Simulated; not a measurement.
# CaF2 (Fluorite, Fm-3m) under uniaxial strain along [110], part 2 of 3

Aim: how do the optical modes of CaF2 (Fluorite, Fm-3m) shift and split under this strain?

DFT LDA, scalar-relativistic, plane waves, PAW; PAW set soft_1.

So far. Step 3 (Tight relaxation): The forces vanish by symmetry and the pressure is -0.009 GPa, within the tolerances set. The cell now holds 12.59 Å³/atom.

## Step 4: Zone-centre response at rest

The modes at rest are the reference of the series, and the response to a field gives the dielectric tensor and the Born charges.

input.yaml reads:

```yaml
crystal:
  lattice:
    - [0.0, 2.6627689184, 2.6627689184]
    - [2.6627689184, 0.0, 2.6627689184]
    - [2.6627689184, 2.6627689184, 0.0]
  atoms:
    - { symbol: F, position: [0.25, 0.25, 0.25] }
    - { symbol: F, position: [0.75, 0.75, 0.75] }
    - { symbol: Ca, position: [0.0, 0.0, 0.0] }
kpoints:
  mp_grid: { grid: [8, 8, 8] }
hamiltonian:
  xc: lda
  pseudopotentials: { kind: paw, paw: { folder: soft_1 }, xc_functional: pbe }
scf:
  occupations: { method: fixed }
output:
  eigenvalues: true
phonons:
  method: dfpt
  dielectric: true
  rigid_motions: translations
```

Run with:

```sh
> dft run input.yaml --threads 4 --pin off --max-ram 10240MiB --backend cpu --events-out ev --progress --plain --runs-dir out
```

Numbers of over 12 decimals in the logs are rounded to 6 here.

The program printed:

```text
[...]
Crystal: 3 atoms, lattice volume = 37.760 Å³
Basis set: ecut = 420 eV, 725 PW (Γ), exchange–correlation on 54×54×54 points (8 copies of the dense FFT grid, shifted against one another)
Bands: 16, of which v1, the nominal top of the filled ones, is band 12 counted from 1 (11 counted from 0)
Symmetry: 48 space group operations
k-points: 95 of 512 (irreducible under 4 space group operations, time reversal used)
[...]
SCF iter   1: F=—  HF=-3370.017438 eV  |F-HF|=—  |Δ(HF+E_count)|=         —  Δρ=1.78e-1  dr2=1.12e1  ethr=3.10e-3  ⟨swp⟩=4.7  Hψ=7775  notcnv=0  defer=164
[...]
SCF iter   9: F=-3366.665324 eV  HF=-3366.665324 eV  |F-HF|=7.73e-12  |Δ(HF+E_count)|=  3.27e-11  Δρ=1.31e-7  dr2=8.56e-12  ethr=1.00e-12  ⟨swp⟩=4.0  Hψ=6592  notcnv=0
SCF 1 converged in 9 iterations: F = -3366.665324 eV  dr2 = 8.56e-12
[...]
DFPT response loops at Γ: preconditioner auto → none (the input reference at scf.mixing.eps_inf says where Resta's filter doesn't serve); β = 0.50; Broyden in place of MSR1
SCF converged after 9 iterations
Free energy (F): -3366.665324 eV
[...]
Internal energy: -3366.665324 eV  (E = F + TS)
E sigma→0 (E₀):  -3366.665324 eV
Fermi energy:    3.664290 eV
[...]
--- Band table (eV; the first three rows and the last of 95) ---
  k-point 0: bands = [... 8 lower, 1.2480, 3.3924, 3.3924, 3.3924, 11.0432, 12.9857, 12.9857, 15.4658]
  k-point 1: bands = [... 8 lower, 1.4060, 3.1872, 3.3106, 3.3106, 11.4616, 13.0275, 13.0275, 15.2935]
  k-point 2: bands = [... 8 lower, 1.7776, 2.7606, 3.1069, 3.1069, 12.3835, 13.1244, 13.1244, 15.0115]
  k-point 94: bands = [... 8 lower, 2.5204, 2.5204, 3.3390, 3.5610, 12.1030, 13.6812, 13.9825, 13.9825]
--- Phonons (Γ-DFPT): 2 representative perturbations + reference, on 95 of 512 k-points (Σ response iterations 6) ---
  k mesh reduced under 4 symmetry operations, with k and −k counted as one. Each operation leaves every solved perturbation unchanged. A smaller set is not considered because the run solves the response to a homogeneous field
  ASR residual: 7.534e-5 → 0.000e0 eV/Å²; symmetrization residual: 9.118e-7 eV/Å²
  ASR residual per site (eV/Å²): 7.53e-5 7.53e-5 3.77e-5
  Γ frequencies (cm⁻¹): 0.00 0.00 0.00 277.87 277.87 277.87 338.81 338.81 338.81
  ε∞ (high-frequency dielectric tensor):
        2.369646    -0.000000    -0.000000
        0.000000     2.369646     0.000000
        0.000000    -0.000000     2.369646
  ε⁰ (static dielectric tensor: ions relaxed, cell fixed):
        7.271850    -0.000000     0.000000
       -0.000000     7.271850    -0.000000
        0.000000    -0.000000     7.271850
  ε⁰ − ε∞ (ionic part):
        4.902204    -0.000000     0.000000
       -0.000000     4.902204    -0.000000
        0.000000    -0.000000     4.902204
  softest optical mode at Γ: 277.87 cm⁻¹; the repairs (sum rule, projections) moved no ω² at Γ by more than (1.09 cm⁻¹)²
  Born effective charges Z* (e; rows j = field, columns β = displacement):
    site 0:
        -1.19008   -0.00000    0.00000
         0.00000   -1.19008    0.00000
         0.00000   -0.00000   -1.19008
    site 1:
        -1.19008    0.00000   -0.00000
         0.00000   -1.19008    0.00000
         0.00000   -0.00000   -1.19008
    site 2:
         2.38017   -0.00000   -0.00000
         0.00000    2.38017   -0.00000
         0.00000    0.00000    2.38017
  Z* charge neutrality: 1.712e-5 e pre-enforcement
  k-mesh period / interband length: 30.1 Å / 0.87 Å = 34.60 at k = (0.0000, 0.0000, 0.0000), direct gap 7.651 eV — 14 or more, which is no proof of convergence
  optical modes at Γ without the LO–TO term, one row a degenerate level:
      ω (cm⁻¹)  modes    IR ((D/Å)²/amu)
        277.87      3            20.1028
        338.81      3             0.0000
  optical modes at Γ + LO–TO along q̂ = [1.0000, 0.0000, 0.0000]:
      ω (cm⁻¹)  modes    IR ((D/Å)²/amu)
        277.87      2            13.4019
        338.81      3             0.0000
        486.76      1             6.7009
  optical modes at Γ + LO–TO along q̂ = [0.0000, 1.0000, 0.0000]:
      ω (cm⁻¹)  modes    IR ((D/Å)²/amu)
        277.87      2            13.4019
        338.81      3             0.0000
        486.76      1             6.7009
  optical modes at Γ + LO–TO along q̂ = [0.0000, 0.0000, 1.0000]:
      ω (cm⁻¹)  modes    IR ((D/Å)²/amu)
        277.87      2            13.4019
        338.81      3             0.0000
        486.76      1             6.7009
```

It took 21 s on 4 threads of Intel Xeon at 2.50GHz (Skylake/Cascade Lake), shared host; peak memory 0.51 GiB; 54 s of CPU time.

Numbers from this step:

| Item | Value |
| --- | --- |
| sum-rule residual before enforcement | 7.53e-5 eV/Å² |
| miss of the charge sum rule | 1.71e-5 e |
| point group | m-3m |
| highest optical mode at the zone centre (no LO-TO term) | 338.8 cm⁻¹ |
| lowest optical zone-centre mode | 277.9 cm⁻¹ |
| mean high-frequency dielectric constant | 2.370 |
| largest Born charge (third of the trace) | 2.380 e |
| mean static dielectric constant | 7.272 |
| top of the zone-centre spectrum with the field | 486.8 cm⁻¹ |

Without the LO-TO term. Patterns of degenerate modes are one choice out of their space. Modes at Γ, with each element's share of the kinetic energy:

```
mode  frequency (cm⁻¹)  symmetry  F %  Ca %
   1               0.0  acoustic   49    51
   2               0.0  acoustic   49    51
   3               0.0  acoustic   49    51
   4             277.9       T1u   51    49
   5             277.9       T1u   51    49
   6             277.9       T1u   51    49
   7             338.8       T2g  100     0
   8             338.8       T2g  100     0
   9             338.8       T2g  100     0
```

Displacements in mode 6 (277.9 cm⁻¹), the largest set to 1:
```
F1  -1.00  0.00  0.00
F2  -1.00  0.00  0.00
Ca3  0.95  0.00  0.00
```

Displacements in mode 8 (338.8 cm⁻¹), the largest set to 1:
```
F1   0.00  0.06 -1.00
F2   0.00 -0.06  1.00
Ca3  0.00  0.00  0.00
```

Optical modes at the zone centre, without and with the macroscopic field of the longitudinal modes; each column is sorted by frequency, so a row need not hold one and the same mode. Modes with and without the field, by row:

```
rank among optical modes  no field (cm⁻¹)  q along (1, 0, 0) (cm⁻¹)
                       1            277.9                     277.9
                       2            277.9                     277.9
                       3            277.9                     338.8
                       4            338.8                     338.8
                       5            338.8                     338.8
                       6            338.8                     486.8
```

Born charge (rows field, columns displacement) (e), principal values of the symmetric part by kind of site:

```
atom  atoms with these values    low  middle   high   mean
  F1                        2  -1.19   -1.19  -1.19  -1.19
 Ca3                        1   2.38    2.38   2.38   2.38
```

In full for F1:

```
-1.19  0.00  0.00
 0.00 -1.19  0.00
 0.00  0.00 -1.19
```

High-frequency dielectric tensor:

```
2.37 0.00 0.00
0.00 2.37 0.00
0.00 0.00 2.37
```

Static dielectric tensor (ions relaxed, fixed cell):

```
7.27 0.00 0.00
0.00 7.27 0.00
0.00 0.00 7.27
```

Transverse modes. Infrared lines, with heights relative to the strongest:

```
position (cm⁻¹)  label  relative intensity
            278    T1u                 100
            339    T2g                 0.0
```

Before it was imposed, the acoustic sum rule was missed by 7.5e-5 eV/Å² and the charge sum rule by 1.7e-5 e. Small misses are needed for a sound result but don't prove that mesh and cutoff are converged. The lowest optical mode is real, 278 cm⁻¹.

## Step 5: Relaxation of a member: uniaxial strain of +4 % along [110]

The cell takes a uniaxial strain of +4 % along [110]. The strained length and the angles are held, while the rest of the cell and the atoms relax.

input.yaml, the sections that differ from step 4:

```yaml
crystal:
  lattice:
    - [0.0708656527, 2.6984140225, 2.6506522328]
    - [2.6984140225, 0.0708656527, 2.6506522328]
    - [2.7692796752, 2.7692796752, 0.0]
  atoms:
    - { symbol: F, position: [0.2468383454, 0.2468383454, 0.2531616546] }
    - { symbol: F, position: [0.7531616546, 0.7531616546, 0.7468383454] }
    - { symbol: Ca, position: [0.0, 0.0, 0.0] }
  conventional_axes: [[0, 0, 1], [1, -1, 0], [1, 1, -1]]
output:
  forces: true
  stress: true
  eigenvalues: true
relax:
  adjacent_minimum: "off"
  f_tol: 0.001
  max_steps: 60
  cell: { stress_tol: 0.01, fix: [a, angles] }
# kpoints, hamiltonian, scf: as in step 4
# phonons: removed
```

The program printed:

```text
[...]
Crystal: 3 atoms, lattice volume = 38.574 Å³
Basis set: ecut = 420 eV, 753 PW (Γ)
Bands: 16, of which v1, the nominal top of the filled ones, is band 12 counted from 1 (11 counted from 0)
Symmetry: 8 space group operations
[...]
k-points: 95 of 512
[...]
--- Relaxed structure (5 steps of the walk, 5 accepted, 2 SCFs on fresh bases) ---
[...]
cell:  # Å, volume = 38.3646 Å³
    - [0.076410, 2.692869, 2.647401]
    - [2.692869, 0.076410, 2.647401]
    - [2.7692796752, 2.7692796752, 0.0]
  atoms:
    - { symbol: F, position: [0.245942, 0.245942, 0.254058] }
    - { symbol: F, position: [0.754058, 0.754058, 0.745942] }
    - { symbol: Ca, position: [0, 0, 0] }
[key lines of the parts left out:]
SCF converged after 6 iterations
Free energy (F): -3366.644917 eV
Fermi energy:    3.569380 eV
P = ⅓ Tr σ = -1.4326 GPa (-14.326 kbar)
```

Elapsed: 14 s, on 4 threads; peak memory 0.39 GiB.

Step by step:

```
step  energy less that of the first step (eV)  largest force component (eV/Å)  pressure (GPa)  volume (Å³)
   1                                   0.0000                          0.0206           -1.94        38.57
   2                                  -0.0010                          0.0090           -1.51        38.40
   3                                  -0.0011                          0.0023           -1.44        38.38
   4                                  -0.0011                          0.0001           -1.43        38.38
  5*                                  -0.0005                          0.0001           -1.46        38.38
   6                                  -0.0006                          0.0000           -1.43        38.36
  7*                                  -0.0005                          0.0000           -1.43        38.36
```

Relaxation steps marked * repeat the geometry before them on a plane-wave basis chosen anew for their cell, so energy and pressure can jump there.

The run keeps the 8 symmetry operations that it works with, so distortions that break them were not tested.

```
conventional cell, symmetrised  before  after  change
                         a (Å)   3.716  3.700  -0.4 %
                         b (Å)   3.916  3.916  +0.0 %
                         c (Å)   5.301  5.295  -0.1 %
              volume (Å³/atom)   12.86  12.79  -0.5 %
```

Final coordinates:

```xyz
3
Lattice="0.0764 2.6929 2.6474 2.6929 0.0764 2.6474 2.7693 2.7693 0.0000" Properties=species:S:1:pos:R:3 pbc="T T T"
F     1.3846    1.3846    1.3022
F     4.1539    4.1539    3.9926
Ca    0.0000    0.0000    0.0000
```

This step gave:

| Property | Result |
| --- | --- |
| pressure | -1.433 GPa |
| gap on the k-mesh | 7.204 eV |
| volume per atom | 12.79 Å³ |

The largest force component left is 0.022 meV/Å.

## Step 6: Zone-centre modes of the member: uniaxial strain of +4 % along [110]

The zone-centre modes follow for uniaxial strain of +4 % along [110].

input.yaml, the sections that differ from step 5:

```yaml
crystal:
  lattice:
    - [0.0764102655, 2.6928694097, 2.6474011126]
    - [2.6928694097, 0.0764102655, 2.6474011126]
    - [2.7692796752, 2.7692796752, 0.0]
  atoms:
    - { symbol: F, position: [0.2459418233, 0.2459418233, 0.2540581767] }
    - { symbol: F, position: [0.7540581767, 0.7540581767, 0.7459418233] }
    - { symbol: Ca, position: [0.0, 0.0, 0.0] }
output:
  eigenvalues: true
phonons:
  method: dfpt
# kpoints, hamiltonian, scf: as in step 5
# relax: removed
```

The program printed:

```text
zone centre: on kpoints.mp_grid the ground state, and the responses unless they are solved on pairs of k-points, stand on 150 of the mesh's 512 k-points, reduced under 2 symmetry operations, with k and −k counted as one. Each operation leaves every solved displacement unchanged or reverses it
[...]
Crystal: 3 atoms, lattice volume = 38.365 Å³
Basis set: ecut = 420 eV, 753 PW (Γ), exchange–correlation on 54×54×54 points (8 copies of the dense FFT grid, shifted against one another)
Bands: 16, of which v1, the nominal top of the filled ones, is band 12 counted from 1 (11 counted from 0)
Symmetry: 8 space group operations
k-points: 150 of 512 (irreducible under 2 space group operations, time reversal used)
[...]
SCF iter   1: F=—  HF=-3370.040131 eV  |F-HF|=—  |Δ(HF+E_count)|=         —  Δρ=1.78e-1  dr2=1.15e1  ethr=3.10e-3  ⟨swp⟩=4.9  Hψ=12302  notcnv=0  defer=255
[...]
SCF iter   9: F=-3366.644917 eV  HF=-3366.644917 eV  |F-HF|=2.96e-11  |Δ(HF+E_count)|=  9.73e-11  Δρ=3.18e-7  dr2=3.56e-11  ethr=1.00e-12  ⟨swp⟩=7.8  Hψ=15146  notcnv=0
SCF 1 converged in 9 iterations: F = -3366.644917 eV  dr2 = 3.56e-11
[...]
SCF converged after 9 iterations
Free energy (F): -3366.644917 eV
[...]
Internal energy: -3366.644917 eV  (E = F + TS)
E sigma→0 (E₀):  -3366.644917 eV
Fermi energy:    3.569376 eV
[...]
--- Band table (eV; the first three rows and the last of 150) ---
  k-point 0: bands = [... 8 lower, 1.2180, 3.1553, 3.2166, 3.3161, 10.7732, 12.7144, 12.8118, 15.0014]
  k-point 1: bands = [... 8 lower, 1.2879, 3.0428, 3.0881, 3.2080, 11.1791, 12.7819, 12.8227, 14.8574]
  k-point 2: bands = [... 8 lower, 1.5990, 2.6385, 2.9224, 2.9744, 12.0969, 12.8478, 12.9375, 14.5665]
  k-point 149: bands = [... 8 lower, 1.8391, 2.9552, 3.1670, 3.5694, 11.5383, 13.3513, 13.8387, 14.6173]
[...]
ASR residual: 2.251e-4 → 0.000e0 eV/Å²; symmetrization residual: 8.280e-7 eV/Å²
  ASR residual per site (eV/Å²): 9.07e-5 9.07e-5 2.25e-4
  Γ frequencies (cm⁻¹): 0.00 0.00 0.00 235.24 268.55 294.64 316.84 331.13 343.23
  non-analytic LO–TO correction: not included (Born effective charges unavailable; polar crystals: no LO–TO splitting at Γ)
```

It took 22 s on 4 threads; peak memory 0.57 GiB.

This step gave:

```yaml
sum_rule_residual_before_enforcement: 2.25e-4 eV/Å²
point_group: mmm
highest_optical_mode_at_the_zone_centre_no_lo_to_term: 343.2 cm⁻¹
lowest_optical_zone_centre_mode: 235.2 cm⁻¹
```

Without the LO-TO term. Patterns of degenerate modes are one choice out of their space. The modes at Γ (shares of kinetic energy by element, %):

```
mode  frequency (cm⁻¹)  symmetry  F %  Ca %
   1               0.0  acoustic   49    51
   2               0.0  acoustic   49    51
   3               0.0  acoustic   49    51
   4             235.2       B2u   51    49
   5             268.6       B1u   51    49
   6             294.6       B3u   51    49
   7             316.8       B3g  100     0
   8             331.1       B2g  100     0
   9             343.2        Ag  100     0
```

Displacements in mode 4 (235.2 cm⁻¹), the largest set to 1:
```
F1  -1.00 -1.00  0.00
F2  -1.00 -1.00  0.00
Ca3  0.95  0.95  0.00
```

Displacements in mode 6 (294.6 cm⁻¹), the largest set to 1:
```
F1  -1.00  1.00  0.00
F2  -1.00  1.00  0.00
Ca3  0.95 -0.95  0.00
```

Without the LO-TO term the lowest optical mode is real, 235 cm⁻¹, and the highest lies at 343.2 cm⁻¹.

## Step 7: A member of the series: uniaxial strain of -4 % along [110]

The cell takes a uniaxial strain of -4 % along [110]. The strained length and the angles are held, while the rest of the cell and the atoms relax.

input.yaml, the sections that differ from step 6:

```yaml
crystal:
  lattice:
    - [-0.071766198, 2.6280243596, 2.6783106934]
    - [2.6280243596, -0.071766198, 2.6783106934]
    - [2.5562581616, 2.5562581616, 0.0]
  atoms:
    - { symbol: F, position: [0.2538393881, 0.2538393881, 0.2461606119] }
    - { symbol: F, position: [0.7461606119, 0.7461606119, 0.7538393881] }
    - { symbol: Ca, position: [0.0, 0.0, 0.0] }
  conventional_axes: [[0, 0, 1], [1, -1, 0], [1, 1, -1]]
output:
  forces: true
  stress: true
  eigenvalues: true
relax:
  adjacent_minimum: "off"
  f_tol: 0.001
  max_steps: 60
  cell: { stress_tol: 0.01, fix: [a, angles] }
# kpoints, hamiltonian, scf: as in step 6
# phonons: removed
```

The program printed:

```text
[...]
Crystal: 3 atoms, lattice volume = 36.968 Å³
Basis set: ecut = 420 eV, 717 PW (Γ)
Bands: 16, of which v1, the nominal top of the filled ones, is band 12 counted from 1 (11 counted from 0)
Symmetry: 8 space group operations
[...]
k-points: 95 of 512
[...]
--- Relaxed structure (5 steps of the walk, 5 accepted, 2 SCFs on fresh bases) ---
[...]
cell:  # Å, volume = 37.2249 Å³
    - [-0.078080, 2.634338, 2.684368]
    - [2.634338, -0.078080, 2.684368]
    - [2.5562581616, 2.5562581616, -4.793111003625711e-19]
  atoms:
    - { symbol: F, position: [0.255248, 0.255248, 0.244752] }
    - { symbol: F, position: [0.744752, 0.744752, 0.755248] }
    - { symbol: Ca, position: [0, 0, 0] }
[key lines of the parts left out:]
SCF converged after 6 iterations
Free energy (F): -3366.643090 eV
Fermi energy:    3.854069 eV
P = ⅓ Tr σ = 1.5593 GPa (15.593 kbar)
```

Run time: 14 s. Hardware: 4 threads; peak memory 0.38 GiB; 45 s of CPU time.

Step by step:

```
step  energy less that of the first step (eV)  largest force component (eV/Å)  pressure (GPa)  volume (Å³)
   1                                   0.0000                          0.0497            2.35        36.97
   2                                  -0.0003                          0.0038            1.72        37.16
   3                                  -0.0001                          0.0005            1.55        37.21
   4                                  -0.0001                          0.0002            1.56        37.21
  5*                                  -0.0011                          0.0002            1.61        37.21
   6                                  -0.0010                          0.0002            1.56        37.22
  7*                                  -0.0011                          0.0002            1.56        37.22
```

Relaxation steps marked * repeat the geometry before them on a plane-wave basis chosen anew for their cell, so energy and pressure can jump there.

The run keeps the 8 symmetry operations that it works with, so distortions that break them were not tested.

```
conventional cell, symmetrised  before  after  change
                         a (Å)   3.615  3.615  -0.0 %
                         b (Å)   3.818  3.836  +0.5 %
                         c (Å)   5.357  5.369  +0.2 %
              volume (Å³/atom)   12.32  12.41  +0.7 %
```

Final coordinates:

```xyz
3
Lattice="-0.0781 2.6343 2.6844 2.6343 -0.0781 2.6844 2.5563 2.5563 0.0000" Properties=species:S:1:pos:R:3 pbc="T T T"
F     1.2781    1.2781    1.3704
F     3.8344    3.8344    3.9984
Ca    0.0000    0.0000    0.0000
```

This step gave:

```yaml
pressure: 1.559 GPa
gap_on_the_k_mesh: 7.421 eV
volume_per_atom: 12.41 Å³
```

The largest force component left is 0.22 meV/Å.

(Part 2 of 3 ends here.)

[Logs are printed without paths, hosts, clocks, repeated set-up lines and the standing remarks that a program may print on its own settings, such as how far it seeks lower states.]

[Hosts, paths, dates, database ids (printed as entryN), source tags and the programs' standing remarks are cut or masked in the printed files.]
